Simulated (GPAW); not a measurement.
The Nb L₃ edge of atom 4 in NbRh3 (Pm-3m), with 12 Rh at 2.73 Å (cuboctahedral, site symmetry m-3m), was computed in 2 ways: excited-electron core hole (neutral cell) and no core hole. Program and functional: GPAW, LDA, Gaussian full width 1.66 eV up to 4 eV, rising linearly to 3.5 eV at 25 eV; cells of 4 and 8 atoms (the run without a hole in the smaller).

Each run is counted from its own lowest empty level or Fermi level and scaled to a mean of 1 over its first 20 eV.

| E (eV) | run 1 | run 2 |
| --- | --- | --- |
| -2.0 | 0.00 | 0.01 |
| -1.5 | 0.01 | 0.08 |
| -1.0 | 0.05 | 0.38 |
| -0.5 | 0.21 | 1.26 |
| 0.0 | 0.66 | 2.71 |
| 0.5 | 1.64 | 4.05 |
| 1.0 | 2.94 | 4.53 |
| 1.5 | 3.81 | 4.03 |
| 2.0 | 3.79 | 3.01 |
| 2.5 | 3.07 | 1.94 |
| 3.0 | 2.21 | 1.14 |
| 3.5 | 1.48 | 0.73 |
| 4.0 | 0.98 | 0.63 |
| 4.5 | 0.81 | 0.70 |
| 5.0 | 0.85 | 0.74 |
| 5.5 | 0.91 | 0.70 |
| 6.0 | 0.85 | 0.62 |
| 6.5 | 0.70 | 0.51 |
| 7.0 | 0.56 | 0.42 |
| 7.5 | 0.46 | 0.39 |
| 8.0 | 0.42 | 0.43 |
| 8.5 | 0.45 | 0.51 |
| 9.0 | 0.52 | 0.58 |
| 9.5 | 0.59 | 0.59 |
| 10.0 | 0.59 | 0.55 |
| 10.5 | 0.54 | 0.48 |
| 11.0 | 0.48 | 0.43 |
| 11.5 | 0.44 | 0.43 |
| 12.0 | 0.43 | 0.47 |
| 12.5 | 0.45 | 0.53 |
| 13.0 | 0.51 | 0.62 |
| 13.5 | 0.58 | 0.71 |
| 14.0 | 0.67 | 0.80 |
| 14.5 | 0.76 | 0.87 |
| 15.0 | 0.84 | 0.91 |
| 15.5 | 0.89 | 0.91 |
| 16.0 | 0.89 | 0.86 |
| 16.5 | 0.84 | 0.77 |
| 17.0 | 0.76 | 0.67 |
| 17.5 | 0.66 | 0.57 |
| 18.0 | 0.57 | 0.48 |
| 18.5 | 0.48 | 0.42 |
| 19.0 | 0.43 | 0.39 |
| 19.5 | 0.40 | 0.40 |
| 20.0 | 0.41 | 0.43 |
| 20.5 | 0.44 | 0.48 |
| 21.0 | 0.49 | 0.53 |
| 21.5 | 0.53 | 0.56 |
| 22.0 | 0.55 | 0.57 |
| 22.5 | 0.54 | 0.55 |
| 23.0 | 0.52 | 0.51 |
| 23.5 | 0.47 | 0.47 |
| 24.0 | 0.43 | 0.42 |
| 24.5 | 0.39 | 0.40 |
| 25.0 | 0.38 | 0.40 |
| 25.5 | 0.38 | 0.42 |
| 26.0 | 0.40 | 0.45 |
| 26.5 | 0.44 | 0.50 |
| 27.0 | 0.49 | 0.56 |
| 27.5 | 0.54 | 0.62 |
| 28.0 | 0.60 | 0.67 |
| 28.5 | 0.66 | 0.71 |
| 29.0 | 0.70 | 0.74 |
| 29.5 | 0.73 | 0.73 |
| 30.0 | 0.73 | 0.70 |
| 30.5 | 0.69 | 0.65 |
| 31.0 | 0.64 | 0.58 |
| 31.5 | 0.58 | 0.52 |
| 32.0 | 0.51 | 0.46 |

Question: Which run is which?

Run 1: no core hole (area from −2 to 6 eV 11.9, main maxima 1.8 eV (3.91), 5.6 eV (0.91), 15.8 eV (0.89) and 29.8 eV (0.73)). Run 2: excited-electron core hole (neutral cell) (area from −2 to 6 eV 13.5, main maxima 1.0 eV (4.53), 5.0 eV (0.74), 15.2 eV (0.92) and 29.2 eV (0.74)). With each curve scaled to its own mean, the area from −2 to 6 eV with the hole is 13.5 against 11.9, and the centre of weight from −1 to 20 eV moves by -0.7 eV (first and strongest maxima below 20 eV: 1.8 eV (3.91), 5.6 eV (0.91) and 15.8 eV (0.89) without the hole, 1.0 eV (4.53), 5.0 eV (0.74) and 15.2 eV (0.92) with it); the shape changes all the same, by 48 % r.m.s.

Measured cost of the runs behind these results (GPAW, LDA, NbRh3, cutoff 430 eV), all on 4 MPI ranks of AMD EPYC 9R14 (Zen 4), shared host:

| run | atoms | k-mesh | spectrum's k-mesh | empty bands | core hole | wall time |
| --- | --- | --- | --- | --- | --- | --- |
| SCF | 4 | 7×7×7 | – | – | – | 7 s |
| core-level spectrum | 4 | 9×9×9 | 7×7×7 | 58 | – | 18 s |
| core-level spectrum | 8 | 6×6×6 | 6×6×6 | 112 | XCH | 38 s |

[Hosts, paths, dates, database ids (printed as entryN), source tags and the programs' standing remarks are cut or masked in the printed files.]

[Lists of maxima count a maximum above −3 eV only where it reaches 4 % of the highest in the window and stands out from its surroundings by 2 % of it (1.5 % where it reaches 55 %); shoulders and weaker maxima are passed over, and of the rest the first, up to two pre-edge ones and the few strongest are named.]
